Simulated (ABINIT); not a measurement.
## TePb (Fm-3m): G0W0 in ABINIT against the k mesh

How does the gap of TePb (Fm-3m) converge in the k mesh?

Program: ABINIT 10.8.3. Level of theory: PBE and many-body steps on it, plane waves. Results are calculated unless marked as measured.

## Step 1: Set-up

The structure is cubic, space group Fm-3m (No. 225). The conventional cell has a = 6.462 Å, b = 6.462 Å, c = 6.462 Å, α = 90.00°, β = 90.00°, γ = 90.00°. Nearest to Te lie 6 Pb at 3.23 Å. Nearest to Pb lie 6 Te at 3.23 Å. Farther neighbours and most contacts between anions are not listed.

The cell and positions come from the Crystallography Open Database and are kept as given unless a step says otherwise. Spin-orbit coupling is left out unless a step names it.

## Step 2: Empty states on the mesh, 4×4×4 mesh, 456 bands

This step: ABINIT 10.8.3; DFT, PBE, plane waves, norm-conserving pseudopotentials.

The sums over transitions need many empty states on a uniform mesh; this step solves for them.

File run.abi:

```
acell 3*1.0 Angstrom
rprim 
  -0.000000000000 3.231000000000 3.231000000000
  3.231000000000 0.000000000000 3.231000000000
  3.231000000000 3.231000000000 0.000000000000
ntypat 2
znucl 52 82
natom 2
typat 1 2
xred 
  0.500000000000 0.500000000000 0.500000000000
  0.000000000000 -0.000000000000 -0.000000000000
pp_dirpath "pseudos"
pseudos "Te.upf, Pb.upf"
ecut 34
ngkpt 4 4 4
nshiftk 1
shiftk 0 0 0
kptopt 1
chksymbreak 0
irdden 1
istwfk *1
nband 456
prtvol 0
optdriver 6
gwr_task "HDIAGO"
paral_kgb 0
occopt 1
indata_prefix "in"
outdata_prefix "out"
tmpdata_prefix "tmp"
```

Launch:

```sh
$ OMP_NUM_THREADS=1 mpirun -n 8 abinit run.abi > log
```

Output:

```text
.Version 10.8.3 of ABINIT. v10.8.2 released Aug 2026.

 Symmetries : space group Fm -3 m (#225); Bravais cF (face-center cubic)
[... echo of the input left out ...]
== DATASET  1 ==================================================================
-   mpi_nproc: 8, omp_nthreads: 1 (-1 if OMP is not activated)

--- !DatasetInfo
iteration_state: {dtset: 1, }
dimensions: {natom: 2, nkpt: 8, mband: 456, nsppol: 1, nspinor: 1, nspden: 1, mpw: 4338, }
cutoff_energies: {ecut:  34.0, pawecutdg:  -1.0, }
[...]
Direct band gap semiconductor
 Fundamental gap:     0.736 (eV)
   VBM:     4.179 (eV) at k: [ 5.0000E-01,  0.0000E+00,  0.0000E+00]
   CBM:     4.915 (eV) at k: [ 5.0000E-01,  0.0000E+00,  0.0000E+00]
 Direct gap:         0.736 (eV) at k: [ 5.0000E-01,  0.0000E+00,  0.0000E+00]

== END DATASET(S) ==============================================================
================================================================================

 -outvars: echo values of variables after computation  --------
           etotal      0.0000000000E+00
            nband         456
             nkpt           8
          spgroup         225
 [... the other variables as echoed above ...]

 Calculation completed.
```

The job ended after 1.9 min (8 MPI ranks of Arm Neoverse N1, shared host; peak memory 8.6 GiB; 15 min of CPU time).

This step gave:

| Quantity | Value |
| --- | --- |
| gap | 0.7358 eV |
| k of the valence top | 0.5, 0, 0 |
| k of the conduction bottom | 0.5, 0, 0 |
| least direct gap | 0.7358 eV |
| k points computed | 8 |
| lowest point of the top converged band, above the valence top | 186.3268 eV |

On this mesh the gap is 0.736 eV.

The density comes from a self-consistent run that is not shown.

## Step 3: Empty states on the mesh, 2×2×2 mesh, 132 bands

Changes to run.abi since step 2:

```diff
@@ -15,3 +15,3 @@
 ecut 34
-ngkpt 4 4 4
+ngkpt 2 2 2
 nshiftk 1
@@ -22,3 +22,3 @@
 istwfk *1
-nband 456
+nband 132
 prtvol 0
```

Output:

```text
[banner, memory and clock lines left out]
.Version 10.8.3 of ABINIT. v10.8.2 released Aug 2026.

 Symmetries : space group Fm -3 m (#225); Bravais cF (face-center cubic)
[... echo of the input left out ...]
== DATASET  1 ==================================================================
-   mpi_nproc: 8, omp_nthreads: 1 (-1 if OMP is not activated)

--- !DatasetInfo
iteration_state: {dtset: 1, }
dimensions: {natom: 2, nkpt: 3, mband: 132, nsppol: 1, nspinor: 1, nspden: 1, mpw: 4338, }
cutoff_energies: {ecut:  34.0, pawecutdg:  -1.0, }
[...]
Integrated=    3.0000E+01

 === KS gaps after direct diagonalization ===
 Direct band gap semiconductor
 Fundamental gap:     0.736 (eV)
   VBM:     4.179 (eV) at k: [ 5.0000E-01,  0.0000E+00,  0.0000E+00]
   CBM:     4.915 (eV) at k: [ 5.0000E-01,  0.0000E+00,  0.0000E+00]
 Direct gap:         0.736 (eV) at k: [ 5.0000E-01,  0.0000E+00,  0.0000E+00]

== END DATASET(S) ==============================================================

 -outvars: echo values of variables after computation  --------
           etotal      0.0000000000E+00
            nband         132
             nkpt           3
          spgroup         225
 [... the other variables as echoed above ...]

 Calculation completed.
```

Run time: 43 s. Hardware: 8 MPI ranks; peak memory 5.9 GiB; 5.7 min of CPU time.

Numbers from this step:

```yaml
gap: 0.7358 eV
k_of_the_valence_top: 0.5, 0, 0
k_of_the_conduction_bottom: 0.5, 0, 0
least_direct_gap: 0.7358 eV
k_points_computed: 3
lowest_point_of_the_top_converged_band_above_the_valence_top: 71.5581 eV
```

On this mesh the gap is 0.736 eV.

## Step 4: Empty states on the mesh, 6×6×6 mesh, 132 bands

Changes to run.abi since step 3:

```diff
@@ -15,3 +15,3 @@
 ecut 34
-ngkpt 2 2 2
+ngkpt 6 6 6
 nshiftk 1
```

Output:

```text
[banner, memory and clock lines left out]
.Version 10.8.3 of ABINIT. v10.8.2 released Aug 2026.

 Symmetries : space group Fm -3 m (#225); Bravais cF (face-center cubic)
[... echo of the input left out ...]
== DATASET  1 ==================================================================
-   mpi_nproc: 8, omp_nthreads: 1 (-1 if OMP is not activated)

--- !DatasetInfo
iteration_state: {dtset: 1, }
dimensions: {natom: 2, nkpt: 16, mband: 132, nsppol: 1, nspinor: 1, nspden: 1, mpw: 4338, }
cutoff_energies: {ecut:  34.0, pawecutdg:  -1.0, }
[...]
Integrated=    3.0000E+01

 === KS gaps after direct diagonalization ===
 Direct band gap semiconductor
 Fundamental gap:     0.736 (eV)
   VBM:     4.179 (eV) at k: [ 5.0000E-01,  0.0000E+00,  0.0000E+00]
   CBM:     4.915 (eV) at k: [ 5.0000E-01,  0.0000E+00,  0.0000E+00]
 Direct gap:         0.736 (eV) at k: [ 5.0000E-01,  0.0000E+00,  0.0000E+00]

== END DATASET(S) ==============================================================

 -outvars: echo values of variables after computation  --------
           etotal      0.0000000000E+00
            nband         132
             nkpt          16
          spgroup         225
 [... the other variables as echoed above ...]

 Calculation completed.
```

It took 2.8 min on 8 MPI ranks; peak memory 8.5 GiB; 22 min of CPU time.

Numbers from this step:

```
gap                                                           : 0.7358 eV
k of the valence top                                          : 0.5, 0, 0
k of the conduction bottom                                    : 0.5, 0, 0
least direct gap                                              : 0.7358 eV
k points computed                                             : 16
lowest point of the top converged band, above the valence top : 71.3560 eV
```

On this mesh the gap is 0.736 eV.

## Step 5: Screening, 2×2×2 mesh, 124 bands, screening to 163.3 eV

The RPA dielectric matrix is built and inverted for each q.

This step: RPA screening on PBE, plane waves, norm-conserving pseudopotentials.

Changes to run.abi since step 4:

```diff
@@ -15,3 +15,3 @@
 ecut 34
-ngkpt 6 6 6
+ngkpt 2 2 2
 nshiftk 1
@@ -20,10 +20,11 @@
 chksymbreak 0
-irdden 1
 istwfk *1
-nband 132
-prtvol 0
-optdriver 6
-gwr_task "HDIAGO"
-paral_kgb 0
 occopt 1
+irdwfk 1
+optdriver 3
+nband 124
+ecuteps 6
+inclvkb 2
+awtr 1
+symchi 1
 indata_prefix "in"
```

Output:

```text
.Version 10.8.3 of ABINIT. v10.8.2 released Aug 2026.

 Symmetries : space group Fm -3 m (#225); Bravais cF (face-center cubic)
[... echo of the input left out ...]
== DATASET  1 ==================================================================
-   mpi_nproc: 8, omp_nthreads: 1 (-1 if OMP is not activated)

--- !DatasetInfo
iteration_state: {dtset: 1, }
dimensions: {natom: 2, nkpt: 3, mband: 124, nsppol: 1, nspinor: 1, nspden: 1, mpw: 4338, }
cutoff_energies: {ecut:  34.0, pawecutdg:  -1.0, }
electrons: {nelect:   3.00000000E+01, charge:   0.00000000E+00, occopt:   1.00000000E+00, tsmear:   1.00000000E-02, }

 SCREENING: Calculation of the susceptibility and dielectric matrices

 Based on a program developped by R.W. Godby, V. Olevano, G. Onida, and L. Reining.
 Incorporated in ABINIT by V. Olevano, G.-M. Rignanese, and M. Torrent.
.Using double precision arithmetic ; gwpc =  8

[... cell and pseudopotentials left out ...]
--------------------------------------------------------------------------------

 ==== K-mesh for the wavefunctions ====
 Number of points in the irreducible wedge :     3
[... list of points left out ...]
 Together with 48 symmetry operations and time-reversal symmetry
 yields     8 points in the full Brillouin Zone.

 ==== Q-mesh for the screening function ====
 Number of points in the irreducible wedge :     3
[... list of points left out ...]
 Together with 48 symmetry operations and time-reversal symmetry
 yields     8 points in the full Brillouin Zone.

 setmesh: FFT mesh size selected  =    36x   36x   36
          total number of points  =        46656

 vcoul_init : cutoff-mode = AUXILIARY_FUNCTION
 q-points for optical limit:   1
     1)      0.000010    0.000020    0.000030

- screening: taking advantage of time-reversal symmetry
- Maximum band index for partially occupied states nbvw = 15
- Remaining bands to be divided among processors   nbcw = 109
- Number of bands treated by each node ~13

 Number of electrons calculated from density =   30.0000; Expected =   30.0000
 average of density, n =  0.065900
 r_s =    1.5358
 omega_plasma =   24.7627 [eV]

 calculating chi0 at frequencies [eV] :
  1    0.000000E+00    0.000000E+00
  2    0.000000E+00    2.476267E+01

--------------------------------------------------------------------------------
  q-point number  1        q = ( 0.000000, 0.000000, 0.000000) [r.l.u.]
--------------------------------------------------------------------------------
[... chi0 elements left out ...]
 For q-point:  0.000010 0.000020 0.000030
  dielectric constant = 189.2974
  dielectric constant without local fields = 221.4205

  Average fulfillment of the sum rule on Im[epsilon] for q-point    1 :     86.16  [%]
[... wings left out ...]
  q-point number  2        q = ( 0.500000, 0.000000, 0.000000) [r.l.u.]
--------------------------------------------------------------------------------
[... chi0 elements left out ...]
  Average fulfillment of the sum rule on Im[epsilon] for q-point    2 :    101.35  [%]

 [... 1 further q-points ...]
```

The job ended after 8.8 s (8 MPI ranks; peak memory 1.3 GiB; 70 s of CPU time).

This step gave:

- ε∞ with local fields, on this mesh, along the program's q direction: 189.3
- the same without local fields: 221.4
- plasma frequency: 24.76 eV
- plane waves in the screening matrix: 331

Local fields lower ε∞ by 15 %. The value itself is an artefact of the mesh, where one narrow direct gap carries too much weight.

## Step 6: 2×2×2

This step: G0W0 on PBE, plane waves, norm-conserving pseudopotentials.

Changes to run.abi since step 5:

```diff
@@ -23,8 +23,17 @@
 irdwfk 1
-optdriver 3
+optdriver 4
 nband 124
+gwcalctyp 0
+ecutsigx 34
+symsigma 1
+nkptgw 2
+kptgw 
+  0.5000000000 0.0000000000 0.0000000000
+  0.0000000000 0.0000000000 0.0000000000
+bdgw 
+  13 18
+  13 18
 ecuteps 6
-inclvkb 2
-awtr 1
-symchi 1
+irdscr 1
+ppmodel 1
 indata_prefix "in"
```

Output:

```text
.Version 10.8.3 of ABINIT. v10.8.2 released Aug 2026.

 Symmetries : space group Fm -3 m (#225); Bravais cF (face-center cubic)
[... echo of the input left out ...]
== DATASET  1 ==================================================================
-   mpi_nproc: 8, omp_nthreads: 1 (-1 if OMP is not activated)

--- !DatasetInfo
iteration_state: {dtset: 1, }
dimensions: {natom: 2, nkpt: 3, mband: 124, nsppol: 1, nspinor: 1, nspden: 1, mpw: 4338, }
cutoff_energies: {ecut:  34.0, pawecutdg:  -1.0, }
electrons: {nelect:   3.00000000E+01, charge:   0.00000000E+00, occopt:   1.00000000E+00, tsmear:   1.00000000E-02, }

 SIGMA: Calculation of the GW corrections

 Based on a program developped by R.W. Godby, V. Olevano, G. Onida, and L. Reining.
 Incorporated in ABINIT by V. Olevano, G.-M. Rignanese, and M. Torrent.
.Using double precision arithmetic ; gwpc =  8

[... cell and pseudopotentials left out ...]
--------------------------------------------------------------------------------

 ==== K-mesh for the wavefunctions ====
 Number of points in the irreducible wedge :     3
[... list of points left out ...]
 Together with 48 symmetry operations and time-reversal symmetry
 yields     8 points in the full Brillouin Zone.

 ==== Q-mesh for screening function ====
 Number of points in the irreducible wedge :     3
[... list of points left out ...]
 Together with 48 symmetry operations and time-reversal symmetry
 yields     8 points in the full Brillouin Zone.

 vcoul_init : cutoff-mode = AUXILIARY_FUNCTION
 q-points for optical limit:   1
     1)      0.000010    0.000020    0.000030
 setmesh: FFT mesh size selected  =    45x   45x   45
          total number of points  =        91125

 Number of electrons calculated from density =   30.0000; Expected =   30.0000
 average of density, n =  0.065900
 r_s =    1.5358
 omega_plasma =   24.7627 [eV]

 === KS Band Gaps ===
  >>>> For spin  1
   Minimum direct gap =   0.7358 [eV], located at k-point      :   0.5000  0.0000  0.0000
   Fundamental gap    =   0.7358 [eV], Top of valence bands at :   0.5000  0.0000  0.0000
                                       Bottom of conduction at :   0.5000  0.0000  0.0000
 SIGMA fundamental parameters:
 PLASMON POLE MODEL  1
 number of plane-waves for SigmaX                 4285
 number of plane-waves for SigmaC and W            331
 number of plane-waves for wavefunctions          4285
 number of bands                                   124
 number of independent spin polarizations            1
 number of spinorial components                      1
 number of k-points in IBZ                           3
 number of q-points in IBZ                           3
 number of symmetry operations                      48
 number of k-points in BZ                            8
 number of q-points in BZ                            8
 number of frequencies for dSigma/dE                 9
 frequency step for dSigma/dE [eV]                0.25
 number of omega for Sigma on real axis              0
 max omega for Sigma on real axis  [eV]           0.00
 zcut for avoiding poles [eV]                     0.10

 EPSILON^-1 parameters (SCR file):
 dimension of the eps^-1 matrix on file            331
 dimension of the eps^-1 matrix used               331
 number of plane-waves for wavefunctions          4285
 number of bands                                   124
 number of q-points in IBZ                           3
 number of frequencies                               2
 number of real frequencies                          1
 number of imag frequencies                          1

 matrix elements of self-energy operator (all in [eV])

 Perturbative Calculation

--- !SelfEnergy_ee
iteration_state: {dtset: 1, }
kpoint     : [   0.500,    0.000,    0.000, ]
spin       : 1
KS_gap     :    0.736
QP_gap     :    1.256
Delta_QP_KS:    0.521
data: !SigmaeeData |
     Band     E0 <VxcDFT>   SigX SigC(E0)      Z dSigC/dE  Sig(E)    E-E0       E
       13   3.289 -11.940 -14.711   2.007   0.812  -0.232 -12.560  -0.620   2.669
       14   3.289 -11.940 -14.711   2.007   0.812  -0.232 -12.560  -0.620   2.669
       15   4.179 -12.222 -14.168   1.258   0.818  -0.222 -12.785  -0.563   3.616
       16   4.915  -9.596  -6.132  -3.514   0.828  -0.208  -9.638  -0.042   4.873
       17   5.451  -9.863  -6.528  -3.321   0.825  -0.212  -9.851   0.012   5.462
       18   5.451  -9.863  -6.528  -3.321   0.825  -0.212  -9.851   0.012   5.462

--- !SelfEnergy_ee
iteration_state: {dtset: 1, }
kpoint     : [   0.000,    0.000,    0.000, ]
spin       : 1
KS_gap     :    5.441
QP_gap     :    5.923
Delta_QP_KS:    0.482
data: !SigmaeeData |
     Band     E0 <VxcDFT>   SigX SigC(E0)      Z dSigC/dE  Sig(E)    E-E0       E
[...]
16   8.279 -10.669  -6.948  -3.958   0.810  -0.235 -10.861  -0.192   8.088
       17   8.279 -10.669  -6.948  -3.958   0.810  -0.235 -10.861  -0.192   8.088
       18   8.279 -10.669  -6.948  -3.958   0.810  -0.235 -10.861  -0.192   8.088

== END DATASET(S) ==============================================================
================================================================================

 -outvars: echo values of variables after computation  --------
           etotal      0.0000000000E+00
            nband         124
             nkpt           3
          spgroup         225
 [... the other variables as echoed above ...]

 Calculation completed.
```

Wall time 11 s (8 MPI ranks); peak memory 1.3 GiB.

This step gave:

```
G0W0 gap on the points computed              : 1.257 eV
starting gap on the mesh                     : 0.7358 eV
k of the valence top                         : 0.5, 0, 0
k of the conduction bottom                   : 0.5, 0, 0
Z at the valence top                         : 0.818
Z at the conduction bottom                   : 0.828
least direct G0W0 gap on the computed points : 1.257 eV
```

## Step 7: Screening, 4×4×4 mesh, 124 bands, screening to 163.3 eV

This step: RPA screening on PBE, plane waves, norm-conserving pseudopotentials.

Changes to run.abi since step 6:

```diff
@@ -15,3 +15,3 @@
 ecut 34
-ngkpt 2 2 2
+ngkpt 4 4 4
 nshiftk 1
@@ -23,17 +23,8 @@
 irdwfk 1
-optdriver 4
+optdriver 3
 nband 124
-gwcalctyp 0
-ecutsigx 34
-symsigma 1
-nkptgw 2
-kptgw 
-  0.5000000000 0.0000000000 0.0000000000
-  0.0000000000 0.0000000000 0.0000000000
-bdgw 
-  13 18
-  13 18
 ecuteps 6
-irdscr 1
-ppmodel 1
+inclvkb 2
+awtr 1
+symchi 1
 indata_prefix "in"
```

Output:

```text
.Version 10.8.3 of ABINIT. v10.8.2 released Aug 2026.

 Symmetries : space group Fm -3 m (#225); Bravais cF (face-center cubic)
[... echo of the input left out ...]
== DATASET  1 ==================================================================
-   mpi_nproc: 8, omp_nthreads: 1 (-1 if OMP is not activated)

--- !DatasetInfo
iteration_state: {dtset: 1, }
dimensions: {natom: 2, nkpt: 8, mband: 124, nsppol: 1, nspinor: 1, nspden: 1, mpw: 4338, }
cutoff_energies: {ecut:  34.0, pawecutdg:  -1.0, }
electrons: {nelect:   3.00000000E+01, charge:   0.00000000E+00, occopt:   1.00000000E+00, tsmear:   1.00000000E-02, }

 SCREENING: Calculation of the susceptibility and dielectric matrices

 Based on a program developped by R.W. Godby, V. Olevano, G. Onida, and L. Reining.
 Incorporated in ABINIT by V. Olevano, G.-M. Rignanese, and M. Torrent.
.Using double precision arithmetic ; gwpc =  8

[... cell and pseudopotentials left out ...]
--------------------------------------------------------------------------------

 ==== K-mesh for the wavefunctions ====
 Number of points in the irreducible wedge :     8
[... list of points left out ...]
 Together with 48 symmetry operations and time-reversal symmetry
 yields    64 points in the full Brillouin Zone.

 ==== Q-mesh for the screening function ====
 Number of points in the irreducible wedge :     8
[... list of points left out ...]
 Together with 48 symmetry operations and time-reversal symmetry
 yields    64 points in the full Brillouin Zone.

 setmesh: FFT mesh size selected  =    36x   36x   36
          total number of points  =        46656

 vcoul_init : cutoff-mode = AUXILIARY_FUNCTION
 q-points for optical limit:   1
     1)      0.000010    0.000020    0.000030

- screening: taking advantage of time-reversal symmetry
- Maximum band index for partially occupied states nbvw = 15
- Remaining bands to be divided among processors   nbcw = 109
- Number of bands treated by each node ~13

 Number of electrons calculated from density =   30.0000; Expected =   30.0000
 average of density, n =  0.065900
 r_s =    1.5358
 omega_plasma =   24.7627 [eV]

 calculating chi0 at frequencies [eV] :
  1    0.000000E+00    0.000000E+00
  2    0.000000E+00    2.476267E+01

--------------------------------------------------------------------------------
  q-point number  1        q = ( 0.000000, 0.000000, 0.000000) [r.l.u.]
--------------------------------------------------------------------------------
[... chi0 elements left out ...]
 For q-point:  0.000010 0.000020 0.000030
  dielectric constant =  38.6618
  dielectric constant without local fields =  41.7314

  Average fulfillment of the sum rule on Im[epsilon] for q-point    1 :     87.15  [%]
[... wings left out ...]
  q-point number  2        q = ( 0.250000, 0.000000, 0.000000) [r.l.u.]
--------------------------------------------------------------------------------
[... chi0 elements left out ...]
  Average fulfillment of the sum rule on Im[epsilon] for q-point    2 :    114.18  [%]

 [... 6 further q-points ...]
```

Run time: 96 s. Hardware: 8 MPI ranks; peak memory 2.3 GiB; 13 min of CPU time.

This step gave:

```yaml
eps_infinity_with_local_fields_on_this_mesh_along_the_program_s_q_direction: 38.66
the_same_without_local_fields: 41.73
plasma_frequency: 24.76 eV
plane_waves_in_the_screening_matrix: 331
```

(Continued in part 2 of 2.)

[Paths, hosts, dates, memory and timing lines, banners, echoed tables and standing remarks are left out of the program output.]

[Logs are printed without paths, hosts, clocks, repeated set-up lines and the standing remarks that a program may print on its own settings, such as how far it seeks lower states.]

[Runs of the session that timed out or met a known fault of the program may be left out.]

[Hosts, paths, dates, database ids (printed as entryN), source tags and the programs' standing remarks are cut or masked in the printed files.]

[G0W0 gaps are taken among the corrected bands and points alone; a level outside them can change the order at an edge.]

[Where the unnamed code stands beside ABINIT at settings called matched, ABINIT's density can come from a denser mesh and the files from another edition; pairs whose starting gaps differed by over 0.03 eV were left out, so agreement reads better than it is.]
